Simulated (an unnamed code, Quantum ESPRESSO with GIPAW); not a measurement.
# From a shielding tensor to span, skew and asymmetry: 27Al in Li3AlH6

A GIPAW calculation (PBEsol, plane-wave PAW, Quantum ESPRESSO with GIPAW in a patched development version; no macroscopic shape term) gives this shielding tensor, in ppm and Cartesian axes, for one Al site of Li3AlH6 (atom 2; AlH6; site symmetry -3):

```
    606.49        2.29        0.00
     -2.29      606.49        0.00
      0.00        0.00      598.72
```

The cell is the R-3 form of a database entry, atoms relaxed, static and at 0 K.

**Task.** Find the isotropic shielding, the principal values, span and skew, and the reduced anisotropy and asymmetry.

1. The isotropic value is a third of the trace: (606.49 + 606.49 + 598.72) / 3 = 603.9 ppm.

2. Line positions depend to first order on the symmetric part alone, (σ + σᵀ)/2. The antisymmetric part, at most 2.3 ppm here, drops out. Less the isotropic value, the symmetric part is

```
      2.59        0.00        0.00
      0.00        2.59        0.00
      0.00        0.00       -5.18
```

3. For this traceless matrix D, let p = tr(D²)/6 = 6.708 and q = det(D)/2 = -17.37. With φ = arccos(q / p^(3/2)) / 3 = 60.00°, the eigenvalues are 2√p cos(φ + 120°·m): 2.6, 2.6 and -5.2. So σ11 = 598.7, σ22 = 606.5 and σ33 = 606.5 ppm.

4. Span Ω = σ33 − σ11 = 7.8 ppm. Skew κ = 3(σ_iso − σ22)/Ω = -1.00.

5. In the Haeberlen order, zz is the value farthest from σ_iso (598.7), yy the nearest (606.5). The reduced anisotropy is σ_zz − σ_iso = -5.2 ppm and η = (σ_yy − σ_xx)/(σ_zz − σ_iso) = 0.00. η = 0 and κ = ±1 follow from the axis through the site.

6. From the shielding alone, a static powder pattern of a rigid site is 7.8 ppm wide, with its peak 0.0 ppm from the most shielded edge; the quadrupolar coupling of this nucleus reshapes it and can swamp it.

Measured cost of this study's runs, whether or not they are used above (PBEsol, Li3AlH6, 20 atoms, k-mesh 3×3×3, cutoff 55 Ry), all on 8 MPI ranks of Arm Neoverse V2, shared host:

| program | run | wall time |
| --- | --- | --- |
| Quantum ESPRESSO's pw.x | SCF | 12 s |
| Quantum ESPRESSO's gipaw.x | NMR shieldings | 1.8 min |

Each time is that of one step. Some steps read the files of earlier runs, which need not all be listed here.

[Banner, clock, file and message-heading lines were taken out of the pw.x and gipaw.x logs.]

[Logs are printed without paths, hosts, clocks, repeated set-up lines and the standing remarks that a program may print on its own settings, such as how far it seeks lower states.]

[Hosts, paths, dates, database ids (printed as entryN), source tags and the programs' standing remarks are cut or masked in the printed files.]

[This study's Quantum ESPRESSO runs used a patched development version (8.0dev).]
